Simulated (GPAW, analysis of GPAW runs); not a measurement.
# Local vibrational mode of the N3VH centre in diamond (PBE) (GPAW), part 5 of 5

How near does this set-up come to the measured local vibrational mode? Subject: N3VH centre in diamond. Set-up: PBE, plane waves 500 eV, 32-site cell, PBE lattice, k: the zone centre alone, smearing 1.0 eV. The model is a cell of 32 host atoms with 1 site emptied, N put on another atom's site, N put on another atom's site, N put on another atom's site and H put in between. The frequencies come from force constants among the defect atom and its neighbours, with the masses of the isotopes named.

GPAW 26.7.0; PBE, plane waves 500 eV, 32-site cell, PBE lattice, k: the zone centre alone, smearing 1.0 eV.

So far: Atom N22 moved by −0.015 A along y; Atom N22 moved by 0.015 A along y; Atom N22 moved by 0.015 A along x; Atom N22 moved by −0.015 A along x; Atom C31 moved by 0.015 A along x; Atom H32 moved by 0.015 A along x.

### Step 9. Atom C31 moved by −0.015 A along x

This step: GPAW plane-wave PAW DFT, PBE; single point of a defect supercell.

File run.py:

```python
import numpy as np
from ase.io import read, write
from ase.parallel import parprint, world
from gpaw import GPAW, PW

atoms = read('POSCAR')
calc = GPAW(mode=PW(500),
            xc='PBE',
            kpts={'size': (1, 1, 1), 'gamma': True},
            occupations={'name': 'fermi-dirac', 'width': 1.0},
            nbands=72,
            convergence={'density': 1e-06, 'forces': 0.0001},
            maxiter=150,
            symmetry='off',
            txt='gpaw.txt')
atoms.calc = calc
energy = atoms.get_potential_energy()
forces = atoms.get_forces()
parprint(f'Energy: {energy:.6f} eV, largest force {np.linalg.norm(forces, axis=1).max():.4f} eV/A')
calc.write('gs.gpw')
write('final.xyz', atoms)
for s in range(calc.get_number_of_spins()):
    parprint('Levels (eV), spin', s, calc.get_eigenvalues(kpt=0, spin=s)[-16:].round(3))
```

File POSCAR:

```
C  N  C  N  C  H 
 1.0000000000000000
    -3.5719578546040025    3.5719578546040025    3.5719578546040021
     3.5719578546040021   -3.5719578546040038    3.5719578546040016
     3.5719578546040029    3.5719578546040029   -3.5719578546040016
 C   N   C   N   C   H  
  21   1   2   2   5   1
Direct
  0.0003637150976810  0.0004341652570174  0.4996586403446979
  0.0006822868855686  0.2563660007409355  0.2556246230125878
[... 2 atom lines left out ...]
  0.2562946001224563  0.0007588639369040  0.2556282624732222
[... 1 atom line left out ...]
  0.2452261254625329  0.4995097990028790  0.7438069689359607
  0.2451292220235538  0.7443691396226647  0.4987853993583914
[... 1 atom line left out ...]
  0.4994417858823750  0.2453306801675996  0.7438093443839209
[... 2 atom lines left out ...]
  0.7442931112900094  0.2452001425131873  0.4987708121202096
  0.7443759664109397  0.4994934340281568  0.2445969747022282
[... 7 atom lines left out ...]
  0.2258564778305424  0.4999467078532980  0.4993565245180487
[... 2 atom lines left out ...]
  0.4998825525610667  0.2259576184415755  0.4993515412565644
  0.4997926382862986  0.4998577776326936  0.2252753637512358
[... 4 atom lines left out ...]
  0.7654976615907287  0.7635563228957433  0.7629240240019899
  0.5912238402471642  0.5916833613464639  0.5907423787994085
```

Command:

```
OMP_NUM_THREADS=1 gpaw python run.py > stdout
```

The program printed:

```text
__  _  _
 | _ |_)|_||  |
 |__||  | ||/\| - 26.7.0

Input parameters:
  mode=PW(ecut=500.0),
  convergence={'density': 1e-06, 'forces': 0.0001},
  kpts=MonkhorstPack(size=(1, 1, 1), gamma=True),
  maxiter=150,
  nbands=72,
  occupations=Occupations(name='fermi-dirac', width=1.0),
  symmetry=Symmetry(point_group=False, time_reversal=False),
  xc=XC(name='PBE')

Diagonalizing LCAO Hamiltonian
Converting LCAO to pw mode

             C
           C  C
            C CC C   C
             C NC  H
         C      N C
           C C   C CNC
              C C    CCC
               C C      C C
                  C

Atoms  # Å, Bohr magnetons
|    | symbol |         x |         y |         z |    initial magnetic moments |
|----|--------|-----------|-----------|-----------|-----------------------------|
|  0 |      C |  1.785011 |  1.784508 | -1.781910 | ( 0.0000,  0.0000,  0.0000) |
|  1 |      C |  1.826372 | -0.000211 |  0.005085 | ( 0.0000,  0.0000,  0.0000) |
|  2 |      C |  1.785179 | -1.788683 |  1.790471 | ( 0.0000,  0.0000,  0.0000) |
[...]
| 21 |      N |  2.762719 |  0.804642 |  0.808858 | ( 0.0000,  0.0000,  0.0000) |
[...]
| 24 |      N |  0.805214 |  2.762111 |  0.809008 | ( 0.0000,  0.0000,  0.0000) |
| 25 |      N |  0.804907 |  0.804441 |  2.766035 | ( 0.0000,  0.0000,  0.0000) |
[...]
| 29 |      C | -0.913847 |  0.877527 |  4.486496 | ( 0.0000,  0.0000,  0.0000) |
| 30 |      C |  2.718198 |  2.732067 |  2.736584 | ( 0.0000,  0.0000,  0.0000) |
| 31 |      H |  2.111748 |  2.108465 |  2.115188 | ( 0.0000,  0.0000,  0.0000) |

Unit cell  # Å
| periodic |         x |         y |         z |  lengths |     angles |
|----------|-----------|-----------|-----------|----------|------------|
|      yes | -3.571958 |  3.571958 |  3.571958 | 6.186812 | 109.471221 |
|      yes |  3.571958 | -3.571958 |  3.571958 | 6.186812 | 109.471221 |
|      yes |  3.571958 |  3.571958 | -3.571958 | 6.186812 | 109.471221 |

Number of symmetries: 1
Symmetry operations  # r_c * U_cc + t_c -> r_c
|   | kind |            matrix            |
|---|------|------------------------------|
| 0 |  E   |  1, 0, 0,  0, 1, 0,  0, 0, 1 |

BZ-sampling:
  Number of BZ points: 1
  Number of IBZ points: 1

  Monkhorst-Pack size: [1, 1, 1]
  Monkhorst-Pack shift: [0, 0, 0]

K-points  # in reciprocal-cell coordinates
|   |                                coordinates |     weight |
|---|--------------------------------------------|------------|
| 0 | (  0.00000000,   0.00000000,   0.00000000) | 1.00000000 |

Plane wave coefficients: 2293
Cutoff: 500.0 eV

Spin-components: 1 (collinear spins)
Bands:           72
Projectors:      158
Spin-degeneracy: 2
Datatype:        float64

Density:
  Valence electrons: 128.0
  Components: 1
  Grid points: [32 32 32]
  Charge: 0.0  # |e|

Potential:
  Grid points: [32 32 32]

species:
  C:
    name:    Carbon
    Z:       6.0
    valence: 4
    core:    2
    charge:  0.0  # [|e|]
    compensation charges:
      type: gauss
      rc: 0.20  # [Å]
      lmax: 2
    cutoffs:
      filter: 1.14  # [Å]
      core: 1.14  # [Å]
    projectors
    | kind |    occ | energy [eV] | rcut [Å] |
    |------|--------|-------------|----------|
    |   2s |  2.000 |     -13.751 |    0.635 |
    |   2p |  2.000 |      -5.284 |    0.635 |
    |    s |        |      13.461 |    0.635 |
    |    p |        |      21.927 |    0.635 |
    |    d |        |       0.000 |    0.635 |

    Using partial waves for C as LCAO basis

  N:
    name:    Nitrogen
    Z:       7.0
    valence: 5
    core:    2
    charge:  0.0  # [|e|]
    compensation charges:
      type: gauss
      rc: 0.18  # [Å]
      lmax: 2
    cutoffs:
      filter: 1.11  # [Å]
      core: 0.96  # [Å]
    projectors
    | kind |    occ | energy [eV] | rcut [Å] |
    |------|--------|-------------|----------|
    |   2s |  2.000 |     -18.583 |    0.603 |
    |   2p |  3.000 |      -7.089 |    0.529 |
    |    s |        |       8.629 |    0.603 |
    |    p |        |      20.123 |    0.529 |
    |    d |        |       0.000 |    0.577 |

    Using partial waves for N as LCAO basis

  H:
    name:    Hydrogen
    Z:       1.0
    valence: 1
    core:    0
    charge:  0.0  # [|e|]
    compensation charges:
      type: gauss
      rc: 0.15  # [Å]
      lmax: 2
    cutoffs:
      filter: 0.85  # [Å]
      core: 0.53  # [Å]
    projectors
    | kind |    occ | energy [eV] | rcut [Å] |
    |------|--------|-------------|----------|
    |   1s |  1.000 |      -6.494 |    0.476 |
    |    s |        |      20.717 |    0.476 |
    |    p |        |       0.000 |    0.476 |

    Using partial waves for H as LCAO basis

Reference energy: -33231.241908  # eV

eigensolver:
  PPCG
  Converge bands: occupied
  niter=2

density mixing:
  MSR1-Mixer
  Pratt-step length: 0.05
  Maximum mixing coefficient: 0.75
  Old densities: 10
  SVD Regularization: 0.005
  Good broyden scale: 1.0
  Trust region scale: 1.0
  Backstep threshold: 4.0
  History deletion threshold: 6.0
  Fourier metric: weight=20.0, sigma=0.015

occupation numbers:
  Fermi-Dirac:
    width: 1.0000  # eV

poisson solver:
  ecut: 4000.0  # eV

xc functional:
  name: PBE with 2 nearest neighbor stencil

Initialization done in: 5.727 s

convergence criteria:
- Maximum integral of absolute [dens]ity change: 1e-06 electrons / valence electron
- Maximum change in the atomic [forces] across last 2 cycles: 0.0001 eV/Ang OR
Maximum error relative to the maximum force is below inf
- Maximum [total energy] change in last 3 cyles: 0.0005 eV / valence electron
- Maximum integral of absolute [eigenst]ate change: 4e-08 eV^2 / valence electron
maximum number of iterations: 150

SCF iterations
|iter     | |      energy | eigst |  dens |force |
|---------|-|-------------|-------|-------|------|
|iter:   1| | -280.220770 | +0.21 |       |      |
|iter:   2| | -279.111970 | -1.70 | -0.81 |      |
|iter:   3| | -272.200062 | -1.12 | -0.84 |      |
|iter:   4| | -271.784798 | -1.41 | -1.43 |      |
|iter:   5| | -271.736835 | -1.99 | -1.96 |      |
|iter:   6| | -271.721677c| -3.23 | -2.33 |      |
|iter:   7| | -271.724510c| -3.57 | -2.83 |      |
|iter:   8| | -271.723655c| -3.68 | -3.31 |      |
[...]
[... 130 further cycles ...]
[...]
|iter: 149| | -271.717442c| -6.02 | -4.47 |      |
|iter: 150| | -271.717431c| -6.11 | -4.44 |      |
```

Run time: 2.6 min. Hardware: 1 MPI rank of Arm Neoverse V1, shared host; peak memory 0.27 GiB.

No converged result was reached; the numbers in the log don't describe the system.

### Step 10. Outcome

The local vibrational mode was not obtained, because the step “atom C31 moved by −0.015 A along x” did not converge.

[Logs are printed without paths, hosts, clocks, repeated set-up lines and the standing remarks that a program may print on its own settings, such as how far it seeks lower states.]

[Hosts, paths, dates, database ids (printed as entryN), source tags and the programs' standing remarks are cut or masked in the printed files.]

[For some hosts the program warned that the k-mesh of the response run may be too coarse for force constants and the static dielectric constant; such warnings are not shown here.]
